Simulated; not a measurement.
## MgH2 (Fm-3m): a soft mode frozen in

Which phase does MgH2 (Fm-3m) fall into along its unstable mode, and how much energy does it gain?

Main program and level: unnamed code; DFT PBEsol, scalar-relativistic, plane waves, norm-conserving pseudopotentials.

**1. The starting structure**

The structure is cubic, space group Fm-3m (No. 225). Conventional cell: a = 4.729 Å, b = 4.729 Å, c = 4.729 Å, α = 90.00°, β = 90.00°, γ = 90.00°. Nearest to Mg lie 8 H at 2.05 Å. Nearest to H lie 4 Mg at 2.05 Å. Farther neighbours are not listed.

Structure file:

```cif
data_structure
_symmetry_space_group_name_H-M 'P 1'
_symmetry_Int_Tables_number 1
_cell_length_a 3.3439
_cell_length_b 3.3439
_cell_length_c 3.3439
_cell_angle_alpha 60.000
_cell_angle_beta 60.000
_cell_angle_gamma 60.000
_cell_volume 26.44
loop_
_atom_site_label
_atom_site_type_symbol
_atom_site_fract_x
_atom_site_fract_y
_atom_site_fract_z
_atom_site_occupancy
Mg1 Mg 0.00000 0.00000 0.00000 1
H2 H 0.75000 0.75000 0.75000 1
H3 H 0.25000 0.25000 0.25000 1
```

**2. Response at finite wavevector**

The cell comes from relaxations at this level that are not shown. Stability and thermal properties need the whole zone. Linear response on a 4×4×4 q mesh gives force constants as far as a supercell of that size would.

input.yaml reads:

```yaml
crystal:
  lattice:
    - [0.0, 2.3644772613, 2.3644772613]
    - [2.3644772613, 0.0, 2.3644772613]
    - [2.3644772613, 2.3644772613, 0.0]
  atoms:
    - { symbol: Mg, position: [0.0, 0.0, 0.0] }
    - { symbol: H, position: [0.75, 0.75, 0.75] }
    - { symbol: H, position: [0.25, 0.25, 0.25] }
kpoints:
  mp_grid: { grid: [16, 16, 16] }
hamiltonian:
  xc: pbesol
  pseudopotentials: { kind: nc }
scf:
  occupations: { method: methfessel_paxton, width: 0.15 }
output:
  eigenvalues: true
phonons:
  method: dfpt
  qmesh: [4, 4, 4]
  temperatures: { t_max: 1000, t_step: 50 }
  qpath:
    path:
      - [[0.0, 0.0, 0.0], [0.5, 0.0, 0.5], [0.625, 0.25, 0.625]]
      - [[0.375, 0.375, 0.75], [0.0, 0.0, 0.0], [0.5, 0.5, 0.5], [0.5, 0.25, 0.75], [0.5, 0.0, 0.5]]
    npoints: 10
```

The run is started by

```
$ dft run input.yaml --threads 4 --pin off --max-ram 7168MiB --backend cpu --events-out ev --progress --plain --runs-dir out
```

Numbers of over 12 decimals in the logs are rounded to 6 here.

Log:

```text
Warning: phonons: the dynamical matrix that this run interpolates holds no multipole term above the dipole-dipole one, and a site of this crystal is no centre of inversion, so its interpolated transverse optical and acoustic branches and sound speeds can stay off near Gamma, and the density of states and the thermodynamics with them. What a run solves at a wave vector of phonons.qpoints, Gamma apart, where the deck admits one, is free of this, and under fd what a larger phonons.supercell samples
Engine: dft, aarch64-unknown-linux-gnu
Pseudopotentials: kind: nc
Pseudopotential: Mg, nc, valence charge 10, recommended cutoff 1142.878222 eV (normal), Mg.nc.paw (PseudoDojo's, or run here from an input of PseudoDojo's: the run reads no file of this project's for it)
Pseudopotential: H, nc, valence charge 1, recommended cutoff 979.609905 eV (normal), H.nc.paw (PseudoDojo's, or run here from an input of PseudoDojo's: the run reads no file of this project's for it)
Functional definition: PBEsol
  exchange = pbesol_x
  correlation = pbesol_c
Crystal: 3 atoms, lattice volume = 26.438 Å³
Basis set: ecut = 1142.878222 eV, 2277 PW (Γ), exchange–correlation on 80×80×80 points (8 copies of the dense FFT grid, shifted against one another)
Bands: 10, of which v1, the nominal top of the filled ones, is band 6 counted from 1 (5 counted from 0)
Symmetry: 48 space group operations
k-points: 145 of 4096
Non-local potential: Mg, projectors of the file, l = 0: 2, l = 1: 2
Non-local potential: H, projectors of the file, l = 0: 2, l = 1: 1
Initial density: superposition of atomic densities (chi_scale 0.1, normalization cell, long waves kept (reshape's long-wave potential 0.00 eV rms))
Initial wavefunctions: pseudopotential atomic-orbital guess
Functional: x = pbesol(κ = 0.804, μ = 0.123457), c = pbesol(β = 0.046)
SCF iter   1: F=—  HF=-1645.905635 eV  |F-HF|=—  |Δ(HF+E_count)|=         —  Δρ=8.41e-2  dr2=1.61e0  ethr=3.10e-3  ⟨swp⟩=5.8  Hψ=9785  notcnv=0
preconditioner: auto → none  [metal: Δε(μ)=0.082 eV  Ē_g=12.091 eV  σ=0.150 eV  W_gap=0.42  n_scr=8 (ndim 8)  ℏωp=14.4 eV  f_vac=0.000  D(μ)=0.12/eV (n_scr^D=0)  sad-step TF]
SCF iter   2: F=—  HF=-1645.527328 eV  |F-HF|=—  |Δ(HF+E_count)|=   3.78e-1  S|Δr|=    0.00e0  Δρ=4.55e-2  dr2=5.44e-1  ethr=3.10e-3  ⟨swp⟩=2.0  Hψ=3182  notcnv=0
SCF iter   3: F=—  HF=-1645.343622 eV  |F-HF|=—  |Δ(HF+E_count)|=   1.84e-1  S|Δr|=    0.00e0  Δρ=5.29e-3  dr2=2.55e-3  ethr=3.10e-3  ⟨swp⟩=2.5  Hψ=2432  notcnv=0  defer=1
SCF iter   4: F=—  HF=-1645.344881 eV  |F-HF|=—  |Δ(HF+E_count)|=   1.26e-3  S|Δr|=    0.00e0  Δρ=9.60e-4  dr2=1.05e-4  ethr=2.13e-5  ⟨swp⟩=2.3  Hψ=2117  notcnv=0  defer=1
SCF iter   5: F=—  HF=-1645.344861 eV  |F-HF|=—  |Δ(HF+E_count)|=   2.02e-5  S|Δr|=    0.00e0  Δρ=1.49e-4  dr2=5.36e-6  ethr=8.72e-7  ⟨swp⟩=2.3  Hψ=2260  notcnv=0  defer=1
SCF iter   6: F=—  HF=-1645.344859 eV  |F-HF|=—  |Δ(HF+E_count)|=   1.45e-6  S|Δr|=    0.00e0  Δρ=8.48e-6  dr2=1.24e-8  ethr=4.47e-8  ⟨swp⟩=1.9  Hψ=1661  notcnv=0  defer=1
SCF iter   7: F=—  HF=-1645.344858 eV  |F-HF|=—  |Δ(HF+E_count)|=   1.20e-6  S|Δr|=    0.00e0  Δρ=4.57e-7  dr2=2.52e-11  ethr=1.04e-10  ⟨swp⟩=2.2  Hψ=1859  notcnv=0  defer=1
SCF iter   8: F=-1645.344858 eV  HF=-1645.344858 eV  |F-HF|=4.55e-13  |Δ(HF+E_count)|=  1.36e-12  S|Δr|=    0.00e0  Δρ=5.20e-8  dr2=8.87e-14  ethr=1.00e-12  ⟨swp⟩=7.0  Hψ=7557  notcnv=0
SCF 1 converged in 8 iterations: F = -1645.344858 eV  dr2 = 8.87e-14
Initial density: read from a saved state, or passed on in memory by an earlier SCF of this step, an earlier step, the calling program or the single point that the run made first
iter 1 solved again at ethr=3.64e-8 eV; its pass at ethr=3.10e-3 eV (dr2=4.37e-6 eV) is discarded
SCF iter   1: F=—  HF=-1645.344857 eV  |F-HF|=—  |Δ(HF+E_count)|=         —  Δρ=3.36e-7  dr2=1.02e-11  ethr=3.64e-8  ⟨swp⟩=4.2  Hψ=15349  notcnv=0
eigensolver tolerance schedule: the retry pair's looser diagonalisation over-reported the residual by 428961.41 of it (diagonalisation noise at an unbounded share of the residual, at the tolerance the schedule requests for it); recorded, not acted on — ethr = c·dr2/N_el stays at c = 1.0e-1
preconditioner: auto → none  [insulator: Δε(μ)=0.104 eV  Ē_g=11.557 eV  σ=0.150 eV  W_gap=0.52  n_scr=8 (ndim 8)  ℏωp=14.4 eV  f_vac=0.000  D(μ)=0.27/eV (n_scr^D=0)  ε∞_Penn≈2.6]
SCF iter   2: F=—  HF=-1645.344858 eV  |F-HF|=—  |Δ(HF+E_count)|=   5.94e-7  S|Δr|=    0.00e0  Δρ=1.98e-7  dr2=3.70e-12  ethr=1.00e-12  ⟨swp⟩=3.7  Hψ=7107  notcnv=0
SCF iter   3: F=-1645.344858 eV  HF=-1645.344858 eV  |F-HF|=0.00e0  |Δ(HF+E_count)|=  2.27e-13  S|Δr|=    0.00e0  Δρ=1.24e-7  dr2=1.39e-12  ethr=1.00e-12  ⟨swp⟩=1.0  Hψ=3480  notcnv=0
SCF 2 converged in 3 iterations: F = -1645.344858 eV  dr2 = 1.39e-12
phonons: the bands overlap, so this run is a metal and interpolates without the dipole-dipole term. If the crystal is really an insulator or semiconductor, its LO-TO splitting is missing
NSCF: frozen V_eff on 145 k-points
WARN: eigensolver did not converge in 26 slots of this pass, the one above among them; of largest residual over every band (k=90): 1 band(s) unlocked (lowest unlocked band 9, counted from 0; max residual 2.51e-3 eV among the unlocked bands, 2.51e-3 eV over every band); of lowest unlocked band (k=1): band 9
NSCF: frozen V_eff on 349 k-points
DFPT response loops at q = (0, 0, 0) (fractional): preconditioner auto → Kerker (q_TF=auto, 2.392 Å⁻¹) (partly filled bands, converged f_vac=0.000); β = 1.00, the filter's whole step (`scf.mixing.beta` (0.50) is not read by the response loops under this deck's `scf.mixing.preconditioner`; to damp them name `kerker` or `kerker_dos`, under which they read `scf.mixing.beta`, and type it under 1.00, their step now; both keys bind the ground state too); Broyden in place of MSR1
NSCF: frozen V_eff on 4352 k-points
DFPT response loops at q = (0, 0, 0.25) (fractional): mixed as the last ones told, above
NSCF: frozen V_eff on 2196 k-points
DFPT response loops at q = (0, 0, -0.5) (fractional): mixed as the last ones told, above
NSCF: frozen V_eff on 2320 k-points
DFPT response loops at q = (0, 0.25, 0.25) (fractional): mixed as the last ones told, above
NSCF: frozen V_eff on 8192 k-points
DFPT response loops at q = (0, 0.25, -0.5) (fractional): mixed as the last ones told, above
phonons.qmesh, q = [0.0000, 0.2500, -0.5000]: its response loops start from zero, take more passes and end by a threshold: the memory limit or budget leaves too little room for the subspace of the ground state's own states beside the solves, or none could be made (phonons.method)
NSCF: frozen V_eff on 4352 k-points
DFPT response loops at q = (0, 0.25, -0.25) (fractional): mixed as the last ones told, above
NSCF: frozen V_eff on 1242 k-points
DFPT response loops at q = (0, -0.5, -0.5) (fractional): mixed as the last ones told, above
NSCF: frozen V_eff on 2320 k-points
DFPT response loops at q = (0.25, -0.5, -0.25) (fractional): mixed as the last ones told, above
SCF converged after 8 iterations
Stability not checked: this state was not tested for a lower state beside it, because cold or Methfessel-Paxton smearing, or corrected tetrahedra, fill the levels in a way that the test cannot read (fill_not_monotonic; see scf.lower_state_search)
Free energy (F): -1645.344858 eV
Harris-Foulkes:  -1645.344858 eV  (|F-HF|=4.55e-13)
Internal energy: -1645.344843 eV  (E = F + TS)
E sigma→0 (E₀):  -1645.344854 eV
Entropy (-TS):   -0.000015 eV (-0.005 meV/atom)
Fermi energy:    5.747622 eV
--- Per-component energies (eV) ---
  E_band       = -361.184304
  E_kinetic    = 954.032706
  E_local      = -1695.755771  (includes V_loc(G=0)·N_el)
  E_nonlocal   = -498.634048
  E_hartree    = 590.900730
  E_xc         = -231.727285
  E_vxc        = -302.628647  (∫ρ·V_xc dr)
  E_ewald      = -764.161176
  E_smearing   = -0.000015  (= −TS)
  E_closure    = -0.000000  (closes the sum)
  Σ components = -1645.344858   (vs F -1645.344858, Δ=0.00e0)
--- Band table (eV; the first three rows and the last of 145) ---
  k-point 0: bands = ["-70.3374", "-37.2781", "-37.2781", "-37.2781", "-4.3526", "6.8761", "15.1466", "15.1466", "15.1466", "17.7240"]
  k-point 1: bands = ["-70.3374", "-37.2789", "-37.2782", "-37.2782", "-4.2794", "6.7026", "14.7096", "15.0228", "15.0228", "17.9779"]
  k-point 2: bands = ["-70.3372", "-37.2812", "-37.2786", "-37.2786", "-4.0607", "6.1994", "13.9307", "14.7626", "14.7626", "17.3973"]
  k-point 144: bands = ["-70.3354", "-37.2921", "-37.2921", "-37.2858", "1.3079", "1.3079", "6.6034", "7.2236", "15.5997", "15.5997"]
--- Phonons (Γ-DFPT): 2 representative perturbations + reference (Σ response iterations 5) ---
  ASR residual: 1.194e-3 → 0.000e0 eV/Å²; symmetrization residual: 2.142e-6 eV/Å²
  ASR residual per site (eV/Å²): 1.19e-3 1.49e-7 1.49e-7
  Γ frequencies (cm⁻¹): 0.00 0.00 0.00 707.58 707.58 707.58 1123.54 1123.54 1123.54
--- Phonons (arbitrary-q DFPT): 8 irreducible q on the 4×4×4 mesh ---
  q = [0.0000, 0.0000, 0.0000] (star 1, of the zone-centre solve; hermiticity 1.25e-6, symmetrization 5.96e-15): -0.00 0.00 0.00 707.58 707.58 707.58 1123.54 1123.54 1123.54
  q = [0.0000, 0.0000, 0.2500] (star 8, 2 solved perturbations on 2176 of 4096 k-point pairs; hermiticity 2.20e-8, symmetrization 1.06e-12, the responses' own estimated error 1.3e-5 eV/Å²): 135.58 135.58 188.31 811.53 811.53 850.11 1077.74 1077.74 1089.17
  q = [0.0000, 0.0000, -0.5000] (star 4, 2 solved perturbations on 1098 of 4096 k-point pairs; hermiticity 2.43e-8, symmetrization 1.21e-12, the responses' own estimated error 1.3e-5 eV/Å²): 172.30 172.30 276.43 974.08 974.08 979.51 979.51 1029.30 1040.88
  q = [0.0000, 0.2500, 0.2500] (star 6, 4 solved perturbations in 3616 linear systems a pass and spin channel, the states on 1160 of 4096 k-point pairs; hermiticity 2.86e-8, symmetrization 7.82e-13, the responses' own estimated error 1.4e-5 eV/Å²): 86.40 86.40 251.13 565.69 565.69 797.72 1090.59 1159.77 1159.77
  q = [0.0000, 0.2500, -0.5000] (star 24, 4 solved perturbations in 12544 linear systems a pass and spin channel, the states on 4096 of 4096 k-point pairs; hermiticity 1.42e-6, symmetrization 4.58e-13): -376.96 178.10 220.56 278.32 649.33 688.82 1151.97 1160.61 1217.83
  q = [0.0000, 0.2500, -0.2500] (star 12, 4 solved perturbations in 6672 linear systems a pass and spin channel, the states on 2176 of 4096 k-point pairs; hermiticity 5.50e-8, symmetrization 6.72e-13, the responses' own estimated error 1.3e-5 eV/Å²): -150.23 174.01 264.05 329.43 899.88 922.87 1045.63 1085.30 1199.13
  q = [0.0000, -0.5000, -0.5000] (star 3, 4 solved perturbations in 1940 linear systems a pass and spin channel, the states on 621 of 4096 k-point pairs; hermiticity 3.73e-8, symmetrization 6.40e-13, the responses' own estimated error 1.3e-5 eV/Å²): -1276.12 197.14 197.14 333.19 333.19 355.71 1205.16 1205.16 1272.41
  q = [0.2500, -0.5000, -0.2500] (star 6, 4 solved perturbations in 3498 linear systems a pass and spin channel, the states on 1160 of 4096 k-point pairs; hermiticity 4.15e-8, symmetrization 1.38e-12, the responses' own estimated error 1.3e-5 eV/Å²): -612.04 -547.03 197.23 272.02 272.02 1007.61 1007.61 1236.29 1242.38
  sum rule: each row above includes the acoustic sum rule's correction from the zone centre's row sums; it moved no ω² by more than (3.65 cm⁻¹)²
  mesh force constants: q→R imaginary residual 6.19e-18; ASR residual 1.194e-3 → 0.000e0 eV/Å²; symmetrization residual 3.553e-15 eV/Å²
  interpolated dispersion: 62 rows × 9 modes
  density of states and harmonic sums: on the 24×24×24 q-mesh, interpolated from the force constants of a 4×4×4 supercell (no non-analytic term)
  largest difference from the sums on the solved wave vectors: F 4.80e-2 eV, S 7.72e-5 and C_V 2.90e-5 eV/K
  zero-point energy: 0.358696 eV/cell   skipped modes (ω ≤ 0): 206, of them read as no rigid motion or as one in doubt: 203 (5.054e-1 modes/cell left out, lowest -1276.12 cm⁻¹)   left out of the sums: 5.62e-2 of the cell's modes: C_V's classical limit lies that fraction below 3 k_B per atom; for a crystal, a wire or a layer, F and S can be off by more, and a phonons.interpolated_qmesh denser along its periods is the remedy for the sampling
```

The job ended after 12 min (4 threads of Arm Neoverse V2, shared host; peak memory 6.2 GiB; 47 min of CPU time).

In the SCF lines HF is the Harris–Foulkes energy and dr2 the Hartree energy of the density residual, in eV; the loop may stop once dr2 is under the threshold and the program's other checks hold. Hψ counts applications of the Hamiltonian.

Numbers from this step:

| Quantity | Value |
| --- | --- |
| volume per atom | 8.813 Å³ |
| gap on the k-mesh | 0 eV |
| sum-rule residual before enforcement | 0.001194 eV/Å² |
| lowest frequency on the path | -1276 cm⁻¹ |
| point group | m-3m |
| highest frequency on the path or at a solved wavevector | 1272 cm⁻¹ |
| highest optical mode at the zone centre (no LO-TO term) | 1124 cm⁻¹ |
| lowest optical zone-centre mode | 707.6 cm⁻¹ |
| lowest mode on the q mesh (acoustic modes at Γ apart) | -1276 cm⁻¹ |

Frequencies (cm⁻¹) solved at each irreducible wavevector; negative means imaginary. Frequencies by wavevector, by row:

```tsv
q in reciprocal lattice units	star	mode 1	mode 2	mode 3	mode 4	mode 5	mode 6	mode 7	mode 8	mode 9
0 0 0	1	0	0	0	707.6	707.6	707.6	1124	1124	1124
0 0 0.25	8	135.6	135.6	188.3	811.5	811.5	850.1	1078	1078	1089
0 0 -0.5	4	172.3	172.3	276.4	974.1	974.1	979.5	979.5	1029	1041
0 0.25 0.25	6	86.4	86.4	251.1	565.7	565.7	797.7	1091	1160	1160
0 0.25 -0.5	24	-377	178.1	220.6	278.3	649.3	688.8	1152	1161	1218
0 0.25 -0.25	12	-150.2	174	264.1	329.4	899.9	922.9	1046	1085	1199
0 -0.5 -0.5	3	-1276	197.1	197.1	333.2	333.2	355.7	1205	1205	1272
0.25 -0.5 -0.25	6	-612	-547	197.2	272	272	1008	1008	1236	1242
```

Interpolated from a 4×4×4 q mesh. Phonon branches along the path, in cm⁻¹:

```tsv
point	branch 1	branch 2	branch 3	branch 4	branch 5	branch 6	branch 7	branch 8	branch 9
Γ	0	0	0	708	708	708	1124	1124	1124
halfway	86	86	251	566	566	798	1091	1160	1160
X	-1276	197	197	333	333	356	1205	1205	1272
halfway	-1163	195	210	312	429	466	1196	1197	1270
U	-872	190	239	288	605	646	1168	1176	1261
jump to K	-872	190	239	288	605	646	1168	1176	1261
halfway	42	157	233	502	950	988	1004	1016	1158
Γ	0	0	0	708	708	708	1124	1124	1124
halfway	136	136	188	812	812	850	1078	1078	1089
L	172	172	276	974	974	980	980	1029	1041
halfway	181	228	238	461	531	1000	1000	1184	1195
W	-612	-547	197	272	272	1008	1008	1236	1242
halfway	-1060	180	198	218	321	678	1161	1214	1266
X	-1276	197	197	333	333	356	1205	1205	1272
```

The phonon branches as a text plot (rows in cm⁻¹):

```
   1219 |       ****************                     ************
   1113 |********          **** ***************   ****      **
   1007 |   ***                ***           ***************
    901 |   *                *****          ***** **
    795 |  *   *           **     ***     ****      *       **
    688 |****             **      ********           *
    582 |    ***        ***      *                   **       *
    476 |       **     **       *                     *        *
    370 |       * *****        *                       *      ***
    264 |    *****     **********            *******************
    157 |  **   *********************     ***********************
     51 |*******                ***********
    -55 |                      *                             *
   -161 |                    **
   -267 |                                               *   *
   -374 |                                               *
   -480 |                   *                            * *
   -586 |        *                                       **
   -692 |                  *                               *
   -798 |
   -904 |                **                                 *
  -1011 |         **    *                                    *
  -1117 |              *                                      *
  -1223 |           ***                                        **
         Γ           X  U|K            Γ         L        W     X
```

Symmetry leaves 8 wavevectors to solve. The lowest mode among them, the acoustic zeros apart, lies at q = (0, -0.5, -0.5) and is imaginary, 1276.1i cm⁻¹, so the energy falls along it.

**3. The mode frozen in, largest atomic shift 0 Å**

The mode followed lies at q = (0.25, -0.5, -0.25) with frequency 612.0i cm⁻¹, one of the unstable modes though not the softest. At small amplitude the distorted cell has space group no. 142 by a symmetry search on the positions. The undistorted cell that holds it gives the zero of energy on the same k mesh.

System of this step: MgH2. Symmetry: Fm-3m, No. 225, cubic system. Conventional cell: a = 4.729 Å, b = 4.729 Å, c = 4.729 Å, α = 90.00°, β = 90.00°, γ = 90.00°. Nearest to Mg lie 8 H at 2.05 Å. H has 4 Mg at 2.05 Å nearest. Farther neighbours are not listed.

input.yaml reads:

```yaml
crystal:
  lattice:
    - [0.0, 0.0, -4.7289545226]
    - [4.7289545226, 0.0, 0.0]
    - [2.3644772613, -4.7289545226, -2.3644772613]
  atoms:
    - { symbol: Mg, position: [0.0, 0.0, 0.0] }
    - { symbol: Mg, position: [0.5, 0.5, 0.0] }
    - { symbol: Mg, position: [0.75, 0.25, 0.5] }
    - { symbol: Mg, position: [0.25, 0.75, 0.5] }
    - { symbol: H, position: [0.375, 0.375, 0.75] }
    - { symbol: H, position: [0.875, 0.875, 0.75] }
    - { symbol: H, position: [0.125, 0.625, 0.25] }
    - { symbol: H, position: [0.625, 0.125, 0.25] }
    - { symbol: H, position: [0.625, 0.625, 0.25] }
    - { symbol: H, position: [0.125, 0.125, 0.25] }
    - { symbol: H, position: [0.375, 0.875, 0.75] }
    - { symbol: H, position: [0.875, 0.375, 0.75] }
kpoints:
  mp_grid: { grid: [8, 8, 8] }
hamiltonian:
  xc: pbesol
  pseudopotentials: { kind: nc }
scf:
  occupations: { method: methfessel_paxton, width: 0.15 }
output:
  forces: true
  stress: true
  eigenvalues: true
```

Log:

```text
[...]
Crystal: 12 atoms, lattice volume = 105.754 Å³
Basis set: ecut = 1142.878222 eV, 9231 PW (Γ), exchange–correlation on 108×108×128 points (8 copies of the dense FFT grid, shifted against one another)
Bands: 36, of which v1, the nominal top of the filled ones, is band 24 counted from 1 (23 counted from 0)
Symmetry: 64 space group operations
[...]
k-points: 59 of 512
[...]
k-point 0: bands = [... 20 lower, 1.3112, 1.3112, 3.4945, 5.2620, 6.6049, 6.6049, 6.8810, 7.2245, ... 8 higher]
  k-point 1: bands = [... 20 lower, 1.9673, 1.9673, 3.5800, 5.8212, 6.1512, 6.1512, 6.6603, 7.8534, ... 8 higher]
  k-point 2: bands = [... 20 lower, 2.6618, 2.6618, 3.8335, 5.6662, 5.6662, 6.1133, 7.1962, 8.8421, ... 8 higher]
  k-point 58: bands = [... 20 lower, 1.5876, 1.5876, 1.5876, 1.5876, 10.1655, 10.1655, 10.1655, 10.1655, ... 8 higher]
[key lines of the parts left out:]
SCF converged after 8 iterations
Free energy (F): -6581.381120 eV
Fermi energy:    5.794034 eV
P = ⅓ Tr σ = 0.0192 GPa (0.192 kbar)
```

The job ended after 8 s (4 threads; peak memory 0.95 GiB).

Numbers from this step:

* pressure: 0.01921 GPa
* energy from the undistorted cell: 0 meV/atom

The run ends at a pressure of 0.02 GPa.

(Continued in part 2 of 2.)

[Logs are printed without paths, hosts, clocks, repeated set-up lines and the standing remarks that a program may print on its own settings, such as how far it seeks lower states.]

[Hosts, paths, dates, database ids (printed as entryN), source tags and the programs' standing remarks are cut or masked in the printed files.]
